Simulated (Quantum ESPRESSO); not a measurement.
**ScS (Fm-3m): functionals and potentials for phonons**

Aim: how far do the phonons of ScS (Fm-3m) hang on the functional and the potentials?

Main program and level: Quantum ESPRESSO 7.5; DFT LDA, scalar-relativistic, plane waves, PseudoDojo norm-conserving pseudopotentials.

The database entry behind the starting cell differs from later determinations by our own check (about 0.5 % short, Sc-poor sample), so it need not match the best structure at ambient conditions.

**1. Set-up**

The structure is cubic, space group Fm-3m (No. 225). The conventional cell has a = 5.166 Å, b = 5.166 Å, c = 5.166 Å, α = 90.00°, β = 90.00°, γ = 90.00°. Nearest to Sc lie 6 S at 2.58 Å. Nearest to S lie 6 Sc at 2.58 Å. Farther neighbours and most contacts between anions are not listed.

**2. A first look**

A cheap run with smearing and empty bands tells whether the crystal has a gap, which decides between fixed occupations and smearing later on.

Input file probe.in:

```
 &control
    calculation='scf',
    prefix='x',
    outdir='./tmp',
    pseudo_dir='./pseudo',
    tprnfor=.true.,
    tstress=.true.,
    verbosity='high',
 /
 &system
    ibrav=0,
    nat=2,
    ntyp=2,
    ecutwfc=78.0,
    occupations='smearing',
    smearing='gaussian',
    degauss=0.01,
 /
 &electrons
    conv_thr=1.0d-07,
    mixing_beta=0.7,
    electron_maxstep=100,
 /
ATOMIC_SPECIES
 Sc     44.9559  Sc.upf
 S      32.0600  S.upf
CELL_PARAMETERS angstrom
     0.000000000    2.583000000    2.583000000
     2.583000000    0.000000000    2.583000000
     2.583000000    2.583000000    0.000000000
ATOMIC_POSITIONS crystal
 Sc     0.500000000   0.500000000   0.500000000
 S      0.000000000   0.000000000   0.000000000
K_POINTS automatic
 6 6 6 0 0 0
```

On the command line:

```bash
$ OMP_NUM_THREADS=1 mpirun -n 4 pw.x -nk 4 -in probe.in > probe.out
```

The program printed:

```text
[banners, grids, parts of the stress and lines that vanish by symmetry left out]
Program PWSCF v.7.5
     Message from routine setup:
     using ibrav=0 with symmetry is DISCOURAGED, use correct ibrav instead
[...]
kinetic-energy cutoff     =      78.0000  Ry
     charge density cutoff     =     312.0000  Ry
     scf convergence threshold =      1.0E-07
[...]
Exchange-correlation= SLA  PW   NOGX NOGC
                           (   1   4   0   0   0   0   0)
[...]
48 Sym. Ops., with inversion, found
[...]
(     0          1          0      )
                  (     0          0          1      )
[...]
( -0.0000000  1.0000000  0.0000000 )
                  ( -0.0000000  0.0000000  1.0000000 )
[...]
(     1          0         -1      )
                  (     0          0         -1      )
[...]
(  0.0000000 -1.0000000 -0.0000000 )
[...]
(    -1          1          0      )
                  (     0          1         -1      )
[...]
( -1.0000000  0.0000000 -0.0000000 )
                  ( -0.0000000  1.0000000 -0.0000000 )
[...]
number of k points=    16  Gaussian smearing, width (Ry)=  0.0100
[...]
End of self-consistent calculation
[...]
the Fermi energy is    12.1801 ev
!    total energy              =    -119.15012560 Ry
[...]
convergence has been achieved in   6 iterations
[...]
atom    1 type  1   force =    -0.00000000    0.00000000    0.00000000
     atom    2 type  2   force =     0.00000000   -0.00000000   -0.00000000
[...]
Total force =     0.000000     Total SCF correction =     0.000000
[...]
total   stress  (Ry/bohr**3)                   (kbar)     P=      -43.88
[...]
XML data file, charge density, pseudopotentials, collected wavefunctions

   JOB DONE.
```

The job ended after 4.5 s (4 MPI ranks of Intel Xeon at 2.70GHz, shared host).

Read from the output:

```yaml
volume_per_atom: 17.23 Å³
pressure: -4.388 GPa
gap_on_the_k_mesh: 0 eV
```

No gap opens on this mesh, so smearing is kept; the start stands at -4.4 GPa.

**3. Relaxation**

The relaxation runs at a cutoff a fifth above that of the response, since stress converges more slowly with the basis than frequencies do. Forces and stress are brought to rest with tight thresholds.

Input file relax.in:

```
 &control
    calculation='vc-relax',
    prefix='x',
    outdir='./tmp',
    pseudo_dir='./pseudo',
    tprnfor=.true.,
    tstress=.true.,
    forc_conv_thr=2.0d-05,
    etot_conv_thr=1.0d-07,
    nstep=40,
 /
 &system
    ibrav=0,
    nat=2,
    ntyp=2,
    ecutwfc=94,
    occupations='smearing',
    smearing='mv',
    degauss=0.02,
 /
 &electrons
    conv_thr=1.0d-11,
    mixing_beta=0.7,
    electron_maxstep=100,
 /
 &ions
 /
 &cell
    press_conv_thr=0.2,
 /
ATOMIC_SPECIES
 Sc     44.9559  Sc.upf
 S      32.0600  S.upf
CELL_PARAMETERS angstrom
     0.000000000    2.583000000    2.583000000
     2.583000000    0.000000000    2.583000000
     2.583000000    2.583000000    0.000000000
ATOMIC_POSITIONS crystal
 Sc     0.500000000   0.500000000   0.500000000
 S      0.000000000   0.000000000   0.000000000
K_POINTS automatic
 12 12 12 0 0 0
```

On the command line:

```bash
$ OMP_NUM_THREADS=1 mpirun -n 4 pw.x -nk 4 -in relax.in > relax.out
```

The program printed:

```text
[banners, grids, parts of the stress and lines that vanish by symmetry left out]
[banner, memory and clock lines left out]
Program PWSCF v.7.5

[...]
kinetic-energy cutoff     =      94.0000  Ry
     charge density cutoff     =     376.0000  Ry
     scf convergence threshold =      1.0E-11
[...]
energy convergence thresh.=      1.0E-07
     force convergence thresh. =      2.0E-05
     press convergence thresh. =      2.0E-01
     Exchange-correlation= SLA  PW   NOGX NOGC
                           (   1   4   0   0   0   0   0)
[...]
48 Sym. Ops., with inversion, found
[...]
number of k points=    72  Marzari-Vanderbilt smearing, width (Ry)=  0.0200
[...]
End of self-consistent calculation
[...]
the Fermi energy is    12.1629 ev
!    total energy              =    -119.14898749 Ry
[...]
convergence has been achieved in  10 iterations
[...]
atom    1 type  1   force =     0.00000000   -0.00000000   -0.00000000
     atom    2 type  2   force =    -0.00000000    0.00000000    0.00000000
     Total force =     0.000000     Total SCF correction =     0.000000
[...]
total   stress  (Ry/bohr**3)                   (kbar)     P=      -43.67
[...]
number of bfgs steps    =   0
[...]
CELL_PARAMETERS (angstrom)
[...]
ATOMIC_POSITIONS (crystal)
Sc               0.5000000000        0.5000000000        0.5000000000
S                0.0000000000       -0.0000000000       -0.0000000000
[...]
New effective cutoffs (rho, wfc):  381.36   95.41
[...]
End of self-consistent calculation
[...]
the Fermi energy is    12.4713 ev
!    total energy              =    -119.15011328 Ry
[...]
convergence has been achieved in   7 iterations
[...]
atom    1 type  1   force =     0.00000000    0.00000000   -0.00000000
     atom    2 type  2   force =     0.00000000    0.00000000    0.00000000
     Total force =     0.000000     Total SCF correction =     0.000000
[...]
total   stress  (Ry/bohr**3)                   (kbar)     P=      -20.29
[...]
number of bfgs steps    =   1
[...]
CELL_PARAMETERS (angstrom)
[...]
ATOMIC_POSITIONS (crystal)
Sc               0.5000000000        0.5000000000        0.5000000000
S                0.0000000000       -0.0000000000       -0.0000000000
[...]
New effective cutoffs (rho, wfc):  386.22   96.62
[...]
End of self-consistent calculation
[...]
the Fermi energy is    12.7373 ev
!    total energy              =    -119.15039261 Ry
[...]
convergence has been achieved in   9 iterations
[...]
atom    1 type  1   force =    -0.00000000    0.00000000    0.00000000
     atom    2 type  2   force =    -0.00000000   -0.00000000    0.00000000
     Total force =     0.000000     Total SCF correction =     0.000000
[...]
total   stress  (Ry/bohr**3)                   (kbar)     P=        1.45
[...]
number of bfgs steps    =   2
[...]
CELL_PARAMETERS (angstrom)
[...]
ATOMIC_POSITIONS (crystal)
[...]
New effective cutoffs (rho, wfc):  385.89   96.54
[...]
End of self-consistent calculation
[...]
the Fermi energy is    12.7196 ev
!    total energy              =    -119.15039395 Ry
[...]
convergence has been achieved in   7 iterations
[...]
atom    1 type  1   force =    -0.00000000   -0.00000000    0.00000000
     atom    2 type  2   force =     0.00000000    0.00000000    0.00000000
     Total force =     0.000000     Total SCF correction =     0.000000
[...]
total   stress  (Ry/bohr**3)                   (kbar)     P=       -0.04
[...]
number of bfgs steps    =   3
[...]
small trust_radius: resetting bfgs history
[...]
CELL_PARAMETERS (angstrom)
[...]
ATOMIC_POSITIONS (crystal)
[...]
New effective cutoffs (rho, wfc):  385.90   96.55
[...]
End of self-consistent calculation
[...]
the Fermi energy is    12.7199 ev
!    total energy              =    -119.15039395 Ry
[...]
convergence has been achieved in   3 iterations
[...]
atom    1 type  1   force =     0.00000000   -0.00000000   -0.00000000
     atom    2 type  2   force =    -0.00000000    0.00000000    0.00000000
     Total force =     0.000000     Total SCF correction =     0.000000
[...]
total   stress  (Ry/bohr**3)                   (kbar)     P=       -0.02
[...]
bfgs converged in   5 scf cycles and   4 bfgs steps
[...]
End of BFGS Geometry Optimization
     Final enthalpy           =    -119.1503939495 Ry
     File ./tmp/x.bfgs deleted, as requested
[...]
CELL_PARAMETERS (angstrom)
[...]
ATOMIC_POSITIONS (crystal)
Sc               0.5000000000        0.5000000000        0.5000000000
S                0.0000000000       -0.0000000000       -0.0000000000
[...]
Final scf calculation at the relaxed structure.
[...]
kinetic-energy cutoff     =      94.0000  Ry
     charge density cutoff     =     376.0000  Ry
     scf convergence threshold =      1.0E-13
[...]
press convergence thresh. =      2.0E-01
     Exchange-correlation= SLA  PW   NOGX NOGC
                           (   1   4   0   0   0   0   0)
[...]
48 Sym. Ops., with inversion, found
[...]
number of k points=    72  Marzari-Vanderbilt smearing, width (Ry)=  0.0200
[...]
c_bands:  2 eigenvalues not converged
     c_bands:  1 eigenvalues not converged
     c_bands:  1 eigenvalues not converged
     c_bands:  1 eigenvalues not converged
     c_bands:  2 eigenvalues not converged
[...]
End of self-consistent calculation
[...]
the Fermi energy is    12.7199 ev
!    total energy              =    -119.15039225 Ry
[...]
convergence has been achieved in  11 iterations
[...]
atom    1 type  1   force =     0.00000000    0.00000000    0.00000000
     atom    2 type  2   force =     0.00000000   -0.00000000    0.00000000
     Total force =     0.000000     Total SCF correction =     0.000000
[...]
total   stress  (Ry/bohr**3)                   (kbar)     P=       -0.02
[...]
XML data file, charge density, pseudopotentials, collected wavefunctions
```

Run time: 93 s. Hardware: 4 MPI ranks.

Step by step:

```tsv
step	energy less that of the first step (eV)	largest force (eV/Å)	pressure (GPa)	volume (Å³)
1	0.0000	0.0000	-4.37	34.47
2	-0.0153	0.0000	-2.03	33.71
3	-0.0191	0.0000	0.14	33.07
4	-0.0191	0.0000	0.00	33.11
5	-0.0191	0.0000	0.00	33.11
6	-0.0191	0.0000	0.00	33.11
```

```tsv
conventional cell, symmetrised	before	after	change
a (Å)	5.166	5.097	-1.3 %
b (Å)	5.166	5.097	-1.3 %
c (Å)	5.166	5.097	-1.3 %
volume (Å³/atom)	17.23	16.56	-3.9 %
```

The relaxed structure:

```
CELL_PARAMETERS angstrom
0.00000 2.54870 2.54870
2.54870 0.00000 2.54870
2.54870 2.54870 0.00000
ATOMIC_POSITIONS crystal
Sc 0.50000 0.50000 0.50000
S 0.00000 0.00000 0.00000
```

The last row of the table of steps is pw.x's closing run on a basis chosen anew for the final cell, so its energy can jump.

This step gave:

* volume per atom: 16.56 Å³
* pressure: -0.002 GPa

The volume changes by -3.9 % from the cell with which this run began.

**4. Self-consistent run for the response**

Perturbation theory inherits every error of the wavefunctions, so the threshold is set near the limit of the arithmetic. Smearing stays on, as the first look found no gap above 0.3 eV.

Input file scf.in:

```
 &control
    calculation='scf',
    prefix='x',
    outdir='./tmp',
    pseudo_dir='./pseudo',
    tprnfor=.true.,
    tstress=.true.,
 /
 &system
    ibrav=0,
    nat=2,
    ntyp=2,
    ecutwfc=78.0,
    occupations='smearing',
    smearing='mv',
    degauss=0.02,
 /
 &electrons
    conv_thr=1.0d-12,
    mixing_beta=0.7,
    electron_maxstep=100,
 /
ATOMIC_SPECIES
 Sc     44.9559  Sc.upf
 S      32.0600  S.upf
CELL_PARAMETERS angstrom
     0.000000000    2.548698469    2.548698469
     2.548698469    0.000000000    2.548698469
     2.548698469    2.548698469    0.000000000
ATOMIC_POSITIONS crystal
 Sc     0.500000000   0.500000000   0.500000000
 S      0.000000000   0.000000000   0.000000000
K_POINTS automatic
 12 12 12 0 0 0
```

On the command line:

```bash
$ OMP_NUM_THREADS=1 mpirun -n 4 pw.x -nk 4 -in scf.in > scf.out
```

The program printed:

```text
[banners, grids, parts of the stress and lines that vanish by symmetry left out]
[banner, memory and clock lines left out]
Program PWSCF v.7.5

[...]
kinetic-energy cutoff     =      78.0000  Ry
     charge density cutoff     =     312.0000  Ry
     scf convergence threshold =      1.0E-12
[...]
Exchange-correlation= SLA  PW   NOGX NOGC
                           (   1   4   0   0   0   0   0)
[...]
48 Sym. Ops., with inversion, found
[...]
number of k points=    72  Marzari-Vanderbilt smearing, width (Ry)=  0.0200
[...]
End of self-consistent calculation
[...]
the Fermi energy is    12.7199 ev
!    total energy              =    -119.15036168 Ry
[...]
convergence has been achieved in  10 iterations
[...]
atom    1 type  1   force =    -0.00000000    0.00000000    0.00000000
     atom    2 type  2   force =     0.00000000   -0.00000000   -0.00000000
     Total force =     0.000000     Total SCF correction =     0.000000
[...]
total   stress  (Ry/bohr**3)                   (kbar)     P=       -0.30
[...]
XML data file, charge density, pseudopotentials, collected wavefunctions
```

It took 13 s on 4 MPI ranks; 50 s of CPU time.

Numbers from this step:

| Property | Result |
| --- | --- |
| pressure | -0.03 GPa |

The cell stands at -0.03 GPa, close enough for phonons.

**5. Linear response at Γ**

At q = 0 one unit cell holds all displacements; symmetry groups them into irreducible representations that are solved one by one. With smeared occupations no response to a homogeneous field can be asked.

Input file ph.in:

```
phonons
 &inputph
    prefix='x',
    outdir='./tmp',
    fildyn='g.dyn',
    tr2_ph=1.0d-18,
    alpha_mix(1)=0.4,
    nmix_ph=8,
 /
0.000000000000 0.000000000000 0.000000000000
```

On the command line:

```bash
$ OMP_NUM_THREADS=1 mpirun -n 4 ph.x -nk 4 -in ph.in > ph.out
```

The program printed:

```text
[banners, grids, parts of the stress and lines that vanish by symmetry left out]
[banner, memory and clock lines left out]
Program PHONON v.7.5

     ./tmp/x.save/

     IMPORTANT: XC functional enforced from input :
     Exchange-correlation= PW
                           (   1   4   0   0   0   0   0)
     Any further DFT definition will be discarded
     Please, verify this is what you really want

     G-vector sticks info

     Reading collected, re-writing distributed wavefunctions in ./tmp/

     Number and degeneracy of irreps per q-point
       N         xq(1)         xq(2)         xq(3)   N irreps
       1   0.000000000   0.000000000   0.000000000       2
        3   3

     Calculation of q =    0.0000000   0.0000000   0.0000000

Possibly too few bands at point    1   0.00000   0.00000   0.00000

Possibly too few bands at point    2   0.05893   0.05893  -0.05893

     phonons

     bravais-lattice index     =            0
     lattice parameter (alat)  =       6.8113  a.u.
     unit-cell volume          =     223.4508 (a.u.)^3
     number of atoms/cell      =            2
     number of atomic types    =            2
     kinetic-energy cut-off    =      78.0000  Ry
     charge density cut-off    =     312.0000  Ry
     convergence threshold     =      1.0E-18
     beta                      =       0.4000
     number of iterations used =            8
     Exchange-correlation= PW
                           (   1   4   0   0   0   0   0)

     celldm(1)=    6.81134  celldm(2)=    0.00000  celldm(3)=    0.00000
     celldm(4)=    0.00000  celldm(5)=    0.00000  celldm(6)=    0.00000

     crystal axes: (cart. coord. in units of alat)
               a(1) = (  0.0000  0.7071  0.7071 )
               a(2) = (  0.7071  0.0000  0.7071 )
               a(3) = (  0.7071  0.7071  0.0000 )

     reciprocal axes: (cart. coord. in units 2 pi/alat)
               b(1) = ( -0.7071  0.7071  0.7071 )
               b(2) = (  0.7071 -0.7071  0.7071 )
               b(3) = (  0.7071  0.7071 -0.7071 )

     Atoms inside the unit cell:

     Cartesian axes

     site n.  atom      mass           positions (alat units)
        1  Sc     44.9559   tau(    1) = (    0.70711    0.70711    0.70711  )
        2  S      32.0600   tau(    2) = (    0.00000    0.00000    0.00000  )

     Computing dynamical matrix for
                    q = (   0.0000000   0.0000000   0.0000000 )

     49 Sym.Ops. (with q -> -q+G )

     G cutoff =  366.6566  (  20827 G-vectors)     FFT grid: ( 40, 40, 40)

     number of k points=    72  Marzari-Vanderbilt smearing, width (Ry)=  0.0200
                       cart. coord. in units 2pi/alat
        k(    1) = (   0.0000000   0.0000000   0.0000000), wk =   0.0011574
        k(    2) = (   0.0589256   0.0589256  -0.0589256), wk =   0.0092593
        k(    3) = (   0.1178511   0.1178511  -0.1178511), wk =   0.0092593
        [... further k-points left out ...]

     PseudoPot. # 1 for Sc read from file:
     ./pseudo/Sc.upf
     Pseudo is Norm-conserving + core correction, Zval = 11.0
     Using radial grid of 1622 points,  6 beta functions with:
                l(1) =   0
                l(2) =   0
                l(3) =   1
                l(4) =   1
                l(5) =   2
                l(6) =   2

     PseudoPot. # 2 for S  read from file:
     ./pseudo/S.upf
     Pseudo is Norm-conserving + core correction, Zval =  6.0
     Using radial grid of 1132 points,  6 beta functions with:
                l(1) =   0
                l(2) =   0
                l(3) =   1
                l(4) =   1
                l(5) =   2
                l(6) =   2

     Mode symmetry, O_h (m-3m)  point group:

     Atomic displacements:
     There are    2 irreducible representations

     Representation     1      3 modes -  To be done

     Representation     2      3 modes -  To be done

     Alpha used in Ewald sum =   2.8000

     Representation #   1 modes #   1   2   3

     Self-consistent Calculation
      iter #   1   av.it.:   6.8
      thresh= 1.000E-02 alpha_mix =  0.400 |ddv_scf|^2 =  1.815E-07
      iter #   2   av.it.:  13.4
      thresh= 4.261E-05 alpha_mix =  0.400 |ddv_scf|^2 =  1.141E-08
      iter #   3   av.it.:  13.5
      thresh= 1.068E-05 alpha_mix =  0.400 |ddv_scf|^2 =  6.427E-10
      iter #   4   av.it.:  14.1
      thresh= 2.535E-06 alpha_mix =  0.400 |ddv_scf|^2 =  1.435E-11
      iter #   5   av.it.:  14.2
      thresh= 3.788E-07 alpha_mix =  0.400 |ddv_scf|^2 =  3.233E-13
      iter #   6   av.it.:  14.3
      thresh= 5.686E-08 alpha_mix =  0.400 |ddv_scf|^2 =  2.686E-14
      iter #   7   av.it.:  14.6
      thresh= 1.639E-08 alpha_mix =  0.400 |ddv_scf|^2 =  7.363E-16
      iter #   8   av.it.:  14.9
      thresh= 2.713E-09 alpha_mix =  0.400 |ddv_scf|^2 =  1.069E-18
      iter #   9   av.it.:  14.3
      thresh= 1.034E-10 alpha_mix =  0.400 |ddv_scf|^2 =  3.003E-19

     End of self-consistent calculation

     Convergence has been achieved

     Representation #   2 modes #   4   5   6

     Self-consistent Calculation
      iter #   1   av.it.:   8.8
      thresh= 1.000E-02 alpha_mix =  0.400 |ddv_scf|^2 =  2.091E-06
      iter #   2   av.it.:  13.9
      thresh= 1.446E-04 alpha_mix =  0.400 |ddv_scf|^2 =  9.407E-08
      iter #   3   av.it.:  13.9
      thresh= 3.067E-05 alpha_mix =  0.400 |ddv_scf|^2 =  2.808E-09
      iter #   4   av.it.:  14.7
      thresh= 5.299E-06 alpha_mix =  0.400 |ddv_scf|^2 =  1.227E-10
      iter #   5   av.it.:  14.9
      thresh= 1.108E-06 alpha_mix =  0.400 |ddv_scf|^2 =  3.878E-12
      iter #   6   av.it.:  14.8
      thresh= 1.969E-07 alpha_mix =  0.400 |ddv_scf|^2 =  2.174E-13
      iter #   7   av.it.:  15.3
      thresh= 4.663E-08 alpha_mix =  0.400 |ddv_scf|^2 =  1.935E-15
      iter #   8   av.it.:  14.7
      thresh= 4.398E-09 alpha_mix =  0.400 |ddv_scf|^2 =  1.864E-18
      iter #   9   av.it.:  15.1
      thresh= 1.365E-10 alpha_mix =  0.400 |ddv_scf|^2 =  1.799E-19

     End of self-consistent calculation

     Convergence has been achieved

     Number of q in the star =    1
     List of q in the star:
          1   0.000000000   0.000000000   0.000000000

     Diagonalizing the dynamical matrix

     q = (    0.000000000   0.000000000   0.000000000 )

 **************************************************************************
     freq (    1) =       0.047467 [THz] =       1.583320 [cm-1]
     freq (    2) =       0.047467 [THz] =       1.583320 [cm-1]
     freq (    3) =       0.047467 [THz] =       1.583320 [cm-1]
     freq (    4) =      10.153360 [THz] =     338.679637 [cm-1]
     freq (    5) =      10.153360 [THz] =     338.679637 [cm-1]
     freq (    6) =      10.153360 [THz] =     338.679637 [cm-1]
 **************************************************************************

     Mode symmetry, O_h (m-3m)  point group:

     freq (   1-   3) =          1.6  [cm-1]   --> T_1u G_15  G_4- I
     freq (   4-   6) =        338.7  [cm-1]   --> T_1u G_15  G_4- I
```

The job ended after 2.8 min (4 MPI ranks).

This step gave:

| Quantity | Value |
| --- | --- |
| largest acoustic frequency at the zone centre before the sum rule | 1.58 cm⁻¹ |
| highest optical zone-centre mode (no LO-TO term) | 338.7 cm⁻¹ |
| lowest optical zone-centre mode | 338.7 cm⁻¹ |

The acoustic modes at Γ come out as far as 1.6 cm⁻¹ from zero, where they should vanish, a small numerical error.

[end of part 1 of 3]

[Host names and launcher messages were left out of these logs when they were recorded.]

[Logs are printed without paths, hosts, clocks, repeated set-up lines and the standing remarks that a program may print on its own settings, such as how far it seeks lower states.]

[Hosts, paths, dates, database ids (printed as entryN), source tags and the programs' standing remarks are cut or masked in the printed files.]
